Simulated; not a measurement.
# Preparing BaTiO3 (R3m) as a host crystal

Aim: the runs on the perfect crystal BaTiO3 (R3m) that a defect calculation needs first.

Calculated with an electronic-structure code; plane-wave PAW DFT, LDA; relaxation of the host's cell and atoms; PAW set soft_1, in the first sound run; inputs show where later runs differ.

Most raw output is cut from this account.

## 1. The starting structure

Symmetry: R3m, No. 160, trigonal system. The conventional cell has a = 5.697 Å, b = 5.697 Å, c = 7.007 Å, α = 90.00°, β = 90.00°, γ = 120.00°. Nearest to Ba lie 12 O at 2.79 to 2.92 Å. Nearest to Ti lie 6 O at 1.89 to 2.16 Å. Nearest to O lie 2 Ti at 1.89 to 2.16 Å and 4 Ba at 2.79 to 2.92 Å. Farther neighbours and most contacts between anions are not listed.

## 2. Host cell relaxation

Cell and atoms are relaxed together, until forces and stress fall under their thresholds.

Input file cell/input.yaml:

```yaml
crystal:
  lattice:
    - [2.8482561, 1.6444414, 2.3355603]
    - [-2.8482561, 1.6444414, 2.3355603]
    - [0.0, -3.2888829, 2.3355603]
  atoms:
    - { symbol: Ba, position: [0.00014604, 0.00014604, 0.00014604] }
    - { symbol: Ti, position: [0.51333771, 0.51333771, 0.51333771] }
    - { symbol: O, position: [0.48895031, 0.97971663, 0.48895031] }
    - { symbol: O, position: [0.48895031, 0.48895031, 0.97971663] }
    - { symbol: O, position: [0.97971663, 0.48895031, 0.48895031] }
basis:
  ecutwfc: 420
  xc_grid: 2
hamiltonian:
  xc: lda
  pseudopotentials: { kind: paw, paw: { folder: soft_1 }, xc_functional: pbe }
kpoints:
  mp_grid: { grid: [7, 7, 7] }
scf:
  occupations: { method: fixed }
  max_iter: 100
relax:
  f_tol: 0.005
  max_steps: 60
  cell: {}
output:
  forces: true
  stress: true
checkpoint:
  write: "../cell.run"
  compress: false
  write_wavefunctions: false
  write_every: 100000
```

Launch:

```
$ dft run input.yaml --threads 4 --pin off --max-ram 15073MiB --backend cpu --events-out ev --progress --plain --runs-dir out
```

Elapsed: 19 s, on 4 threads of Arm Neoverse V1, shared host; peak memory 0.45 GiB.

Relaxation path:

| step | energy less that of the first step (eV) | largest force component (eV/Å) | pressure (GPa) | volume (Å³) |
| --- | --- | --- | --- | --- |
| 1 | 0.0000 | 0.2772 | -9.21 | 65.64 |
| 2 | -0.1164 | 0.3546 | 2.07 | 61.21 |
| 3 | -0.1230 | 0.2119 | -0.13 | 61.97 |
| 4 | -0.1241 | 0.1846 | -0.05 | 61.92 |
| 5 | -0.1258 | 0.1575 | 0.16 | 61.78 |
| 6 | -0.1298 | 0.0164 | -0.03 | 61.51 |
| 7 | -0.1298 | 0.0049 | -0.01 | 61.52 |
| 8 | -0.1195 | 0.0068 | -0.26 | 61.52 |
| 9 | -0.1200 | 0.0028 | 0.06 | 61.39 |
| 10 | -0.1200 | 0.0003 | 0.00 | 61.41 |
| 11* | -0.1195 | 0.0003 | 0.00 | 61.41 |

Relaxation steps marked * repeat the geometry before them on a plane-wave basis chosen anew for their cell, so energy and pressure can jump there. The log counts 2 steps on a newly chosen plane-wave basis, not all of them marked here; energy and pressure can jump at such steps.

Forces are held to the 6 operations that the run works with; a distortion that breaks them can't arise in this run.

| conventional cell, symmetrised | before | after | change |
| --- | --- | --- | --- |
| a (Å) | 5.697 | 5.576 | -2.1 % |
| b (Å) | 5.697 | 5.576 | -2.1 % |
| c (Å) | 7.007 | 6.841 | -2.4 % |
| volume (Å³/atom) | 13.13 | 12.28 | -6.4 % |

The atoms that moved most (Å, as changes of fractional coordinates times the final cell):

| atom | dx | dy | dz | length |
| --- | --- | --- | --- | --- |
| Ti2 | 0.000 | 0.000 | -0.040 | 0.040 |
| O4 | 0.000 | -0.016 | 0.016 | 0.023 |
| O3 | -0.014 | 0.008 | 0.016 | 0.023 |
| O5 | 0.014 | 0.008 | 0.016 | 0.023 |
| Ba1 | 0.000 | 0.000 | -0.008 | 0.008 |

Final coordinates:

```xyz
5
Lattice="2.7881 1.6097 2.2805 -2.7881 1.6097 2.2805 0.0000 -3.2195 2.2805" Properties=species:S:1:pos:R:3 pbc="T T T"
Ba    0.0000    0.0000   -0.0072
Ti    0.0000    0.0000    3.4724
O    -1.3826    0.7982    4.4803
O     0.0000   -1.5964    4.4803
O     1.3826    0.7982    4.4803
```

Numbers from this step:

```yaml
pressure: -0.004924 GPa
```

The relaxation ends with a largest force component of 2.5e-4 eV/Å and a pressure of 0.00 GPa.

## 3. Dielectric tensors of the host

The response to a uniform electric field gives the electronic dielectric tensor.

This step: plane-wave PAW DFPT, PBEsol; dielectric tensors, Born charges and zone-centre modes of the host; PAW set soft_1.

Input file eps/input.yaml:

```yaml
crystal:
  lattice:
    - [2.7881450203, 1.6097362617, 2.2804955629]
    - [-2.7881450203, 1.6097362617, 2.2804955629]
    - [0.0, -3.2194725723, 2.2804955284]
  atoms:
    - { symbol: Ba, position: [-0.00105269, -0.00105269, -0.00105269] }
    - { symbol: Ti, position: [0.5075508332, 0.5075508332, 0.5075508332] }
    - { symbol: O, position: [0.4895768185, 0.9854492196, 0.4895768185] }
    - { symbol: O, position: [0.4895768185, 0.4895768185, 0.9854492196] }
    - { symbol: O, position: [0.9854492196, 0.4895768185, 0.4895768185] }
basis:
  ecutwfc: 420
hamiltonian:
  xc: pbesol
  pseudopotentials: { kind: paw, paw: { folder: soft_1 }, xc_functional: pbe }
kpoints:
  mp_grid: { grid: [6, 6, 6] }
scf:
  occupations: { method: fixed }
  max_iter: 100
phonons:
  method: dfpt
  dielectric: true
  rigid_motions: translations
```

The job ended after 74 s (4 threads; peak memory 1 GiB; 4.7 min of CPU time).

Electronic dielectric tensor:

```
6.34 0.00 0.00
0.00 6.34 0.00
0.00 0.00 6.04
```

Static dielectric tensor:

```
86.50  0.00  0.00
 0.00 86.50  0.00
 0.00  0.00 48.10
```

The principal values of the electronic dielectric tensor are 6.04, 6.34 and 6.34. The principal values of the static dielectric tensor are 48.10, 86.50 and 86.50.

## 4. Primitive cell on a dense mesh

A dense mesh gives the host's converged energy, against which the supercell's sampling is tested.

This step: plane-wave PAW DFT, LDA; single point of the host's primitive cell on a dense mesh; PAW set soft_1.

dense/input.yaml, as its differences from eps/input.yaml of step 3:

```diff
@@ -13,13 +13,10 @@
   ecutwfc: 420
+  xc_grid: 2
 hamiltonian:
-  xc: pbesol
+  xc: lda
   pseudopotentials: { kind: paw, paw: { folder: soft_1 }, xc_functional: pbe }
 kpoints:
-  mp_grid: { grid: [6, 6, 6] }
+  mp_grid: { grid: [7, 7, 7] }
 scf:
-  occupations: { method: fixed }
-  max_iter: 100
-phonons:
-  method: dfpt
-  dielectric: true
-  rigid_motions: translations
+  occupations: { method: fermi_dirac, width: 0.01 }
+  max_iter: 80
```

It took 2.1 s on 4 threads; peak memory 0.41 GiB; 7.5 s of CPU time.

## 5. Self-consistent run

This step: plane-wave PAW DFT, LDA; single point of the defect-free supercell, a test of its k-points; PAW set soft_1.

System of this step: BaTiO3 (R3m). Symmetry: R3m, No. 160, trigonal system. The conventional cell has a = 5.576 Å, b = 5.576 Å, c = 6.841 Å, α = 90.00°, β = 90.00°, γ = 120.00°. Nearest to Ba lie 12 O at 2.74 to 2.84 Å. Ti has 6 O at 1.89 to 2.06 Å nearest. O has 2 Ti at 1.89 to 2.06 Å and 4 Ba at 2.74 to 2.84 Å nearest. Farther neighbours and most contacts between anions are not listed.

Input file pristine.sampling/input.yaml:

```yaml
crystal:
  lattice:
    - [5.5762900405, 3.2194725234, 4.5609911257]
    - [-5.5762900405, 3.2194725234, 4.5609911257]
    - [0.0, -6.4389451445, 4.5609910568]
  atoms:
    - { symbol: Ba, position: [-0.000526345, -0.000526345, -0.000526345] }
    - { symbol: Ti, position: [0.2537754166, 0.2537754166, 0.2537754166] }
    - { symbol: O, position: [0.2447884092, 0.4927246098, 0.2447884092] }
    - { symbol: O, position: [0.2447884092, 0.2447884092, 0.4927246098] }
    - { symbol: O, position: [0.4927246098, 0.2447884092, 0.2447884092] }
    - { symbol: Ba, position: [-0.000526345, -0.000526345, 0.499473655] }
    - { symbol: Ti, position: [0.2537754166, 0.2537754166, 0.7537754166] }
    - { symbol: O, position: [0.2447884092, 0.4927246098, 0.7447884092] }
[... 28 atom lines left out ...]
    - { symbol: Ti, position: [0.7537754166, 0.7537754166, 0.7537754166] }
    - { symbol: O, position: [0.7447884092, 0.9927246098, 0.7447884092] }
    - { symbol: O, position: [0.7447884092, 0.7447884092, 0.9927246098] }
    - { symbol: O, position: [0.9927246098, 0.7447884092, 0.7447884092] }
basis:
  ecutwfc: 420
  xc_grid: 2
hamiltonian:
  xc: lda
  pseudopotentials: { kind: paw, paw: { folder: soft_1 }, xc_functional: pbe }
kpoints:
  mp_grid: { grid: [1, 1, 1], shift: [0.25, 0.25, 0.25] }
scf:
  occupations: { method: fermi_dirac, width: 0.01 }
  max_iter: 80
```

The job ended after 3.8 s (4 threads; peak memory 0.8 GiB).

Numbers from this step:

```yaml
energy_over_dense_mesh: -0.003631 eV/atom
```

## 6. Defect free supercell relaxed from its symmetric sites

This cell, the one that will hold the defects, is built from the relaxed host. Its coarser k-points can move the atoms a little, so it is relaxed from the symmetric sites, as the reference for the test of stability.

This step: plane-wave PAW DFT, LDA; relaxation of the defect-free supercell from its symmetric sites; PAW set soft_1.

pristine.symmetric/input.yaml, as its differences from pristine.sampling/input.yaml of step 5:

```diff
@@ -57 +57,12 @@
   max_iter: 80
+output:
+  forces: true
+relax:
+  f_tol: 0.01
+  max_steps: 60
+  escape_saddle: false
+checkpoint:
+  write: "../pristine.symmetric.run"
+  compress: false
+  write_wavefunctions: false
+  write_every: 100000
```

Run time: 20 s. Hardware: 4 threads; peak memory 0.83 GiB.

Relaxation path:

| step | energy less that of the first step (eV) | largest force component (eV/Å) |
| --- | --- | --- |
| 1 | 0.0000 | 0.0407 |
| 2 | -0.0004 | 0.0527 |
| 3 | -0.0014 | 0.0295 |
| 4 | -0.0019 | 0.0189 |
| 5 | -0.0022 | 0.0017 |
| 6 | -0.0022 | 0.0017 |

Forces are held to the 48 operations that the run works with; a distortion that breaks them can't arise in this run.

Final coordinates:

```xyz
40
Lattice="5.5763 3.2195 4.5610 -5.5763 3.2195 4.5610 0.0000 -6.4389 4.5610" Properties=species:S:1:pos:R:3 pbc="T T T"
Ba    0.0000    0.0000   -0.0027
Ti    0.0000    0.0000    3.4793
O    -1.3826    0.7983    4.4765
O     0.0000   -1.5965    4.4765
O     1.3826    0.7983    4.4765
Ba    0.0000   -3.2195    2.2778
Ti    0.0000   -3.2195    5.7598
O    -1.3826   -2.4212    6.7570
O     0.0000   -4.8160    6.7570
O     1.3826   -2.4212    6.7570
Ba   -2.7881    1.6097    2.2778
Ti   -2.7881    1.6097    5.7598
O    -4.1708    2.4080    6.7570
O    -2.7881    0.0132    6.7570
O    -1.4055    2.4080    6.7570
Ba   -2.7881   -1.6097    4.5583
Ti   -2.7881   -1.6097    8.0403
O    -4.1708   -0.8115    9.0375
O    -2.7881   -3.2062    9.0375
O    -1.4055   -0.8115    9.0375
Ba    2.7881    1.6097    2.2778
Ti    2.7881    1.6097    5.7598
O     1.4055    2.4080    6.7570
O     2.7881    0.0132    6.7570
O     4.1708    2.4080    6.7570
Ba    2.7881   -1.6097    4.5583
Ti    2.7881   -1.6097    8.0403
O     1.4055   -0.8115    9.0375
O     2.7881   -3.2062    9.0375
O     4.1708   -0.8115    9.0375
Ba    0.0000    3.2195    4.5583
Ti    0.0000    3.2195    8.0403
O    -1.3826    4.0177    9.0375
O     0.0000    1.6230    9.0375
O     1.3826    4.0177    9.0375
Ba    0.0000    0.0000    6.8387
Ti    0.0000    0.0000   10.3208
O    -1.3826    0.7983   11.3180
O     0.0000   -1.5965   11.3180
O     1.3826    0.7983   11.3180
```

## 7. Defect free supercell relaxed from displaced atoms

This step: plane-wave PAW DFT, LDA; relaxation of the defect-free supercell from random displacements, a test of the host's stability; PAW set soft_1.

pristine.rattled/input.yaml, as its differences from pristine.symmetric/input.yaml of step 6:

```diff
@@ -61,6 +61,6 @@
   f_tol: 0.01
-  max_steps: 60
-  escape_saddle: false
+  max_steps: 120
+  random_displacement: { amplitude: 0.08, seed: 733 }
 checkpoint:
-  write: "../pristine.symmetric.run"
+  write: "../pristine.rattled.run"
   compress: false
```

Elapsed: 25 s, on 4 threads; peak memory 0.83 GiB; 92 s of CPU time.

Relaxation path:

| step | energy less that of the first step (eV) | largest force component (eV/Å) |
| --- | --- | --- |
| 1 | 0.0000 | 2.8995 |
| 2 | -1.5225 | 1.3327 |
| 3 | -2.2071 | 0.0519 |
| 4 | -2.2071 | 0.0520 |
| 5 | -2.2093 | 0.0031 |
| 6 | -2.2093 | 0.0031 |

Final coordinates:

```xyz
40
Lattice="5.5763 3.2195 4.5610 -5.5763 3.2195 4.5610 0.0000 -6.4389 4.5610" Properties=species:S:1:pos:R:3 pbc="T T T"
Ba    0.0102    0.0007    0.0001
Ti    0.0104    0.0010    3.4818
O    -1.3721    0.7990    4.4798
O     0.0104   -1.5957    4.4796
O     1.3930    0.7990    4.4795
Ba    0.0104   -3.2186    2.2806
Ti    0.0103   -3.2184    5.7624
O    -1.3723   -2.4205    6.7600
O     0.0104   -4.8150    6.7602
O     1.3927   -2.4203    6.7603
Ba   -2.7777    1.6106    2.2805
Ti   -2.7779    1.6107    5.7623
O    -4.1605    2.4088    6.7600
O    -2.7778    0.0143    6.7602
O    -1.3955    2.4090    6.7602
Ba   -2.7777   -1.6088    4.5611
Ti   -2.7780   -1.6089    8.0430
O    -4.1601   -0.8107    9.0409
O    -2.7779   -3.2054    9.0406
O    -1.3953   -0.8108    9.0405
Ba    2.7984    1.6105    2.2806
Ti    2.7985    1.6106    5.7622
O     1.4158    2.4088    6.7600
O     2.7985    0.0142    6.7600
O     4.1809    2.4090    6.7602
Ba    2.7984   -1.6089    4.5610
Ti    2.7986   -1.6088    8.0428
O     1.4160   -0.8106    9.0406
O     2.7983   -3.2053    9.0406
O     4.1811   -0.8109    9.0405
Ba    0.0102    3.2204    4.5610
Ti    0.0105    3.2202    8.0427
O    -1.3720    4.0187    9.0406
O     0.0103    1.6239    9.0405
O     1.3930    4.0184    9.0405
Ba    0.0103    0.0008    6.8417
Ti    0.0104    0.0008   10.3234
O    -1.3724    0.7990   11.3210
O     0.0104   -1.5954   11.3210
O     1.3927    0.7992   11.3212
```

The relaxation ends 55 meV an atom lower than the displaced start, with a largest force component of 0.0031 eV/Å.

## 8. Results

```
primitive cell vectors, lengths                                      : 3.945, 3.945, 3.945 Å
electronic dielectric constant                                       : principal values (6.04, 6.34, 6.34)
static dielectric constant                                           : principal values (48.10, 86.50, 86.50)
gap on the k-mesh of the response run (PBEsol)                       : 2.19 eV
supercell relaxed in its symmetry less the displaced and relaxed one : 0.000 eV
energy an atom at one point at (¼, ¼, ¼) less that on the dense mesh : -0.004 eV
```

**Reading.** Step 6: First to last step the energy falls by 0.002 eV; the largest move, 0.007 Å, is that of Ti32 and 7 other atoms alike. Step 7: The energy fell by 2.209 eV from the randomly displaced start; against the sites as typed, Ti17 ends farthest off, by 0.01 Å, once the mean shift is taken out. The displaced cell ends within 0.01 eV of the symmetric one relaxed in its symmetry, so no lower structure shows in this supercell. The k-mesh can miss the band edges, so this gap is an upper bound at this level. All at zero temperature.

[Logs are printed without paths, hosts, clocks, repeated set-up lines and the standing remarks that a program may print on its own settings, such as how far it seeks lower states.]

[Hosts, paths, dates, database ids (printed as entryN), source tags and the programs' standing remarks are cut or masked in the printed files.]

[Runs of the host that timed out are not shown.]

[For some hosts the program warned that the k-mesh of the response run may be too coarse for force constants and the static dielectric constant; such warnings are not always shown.]
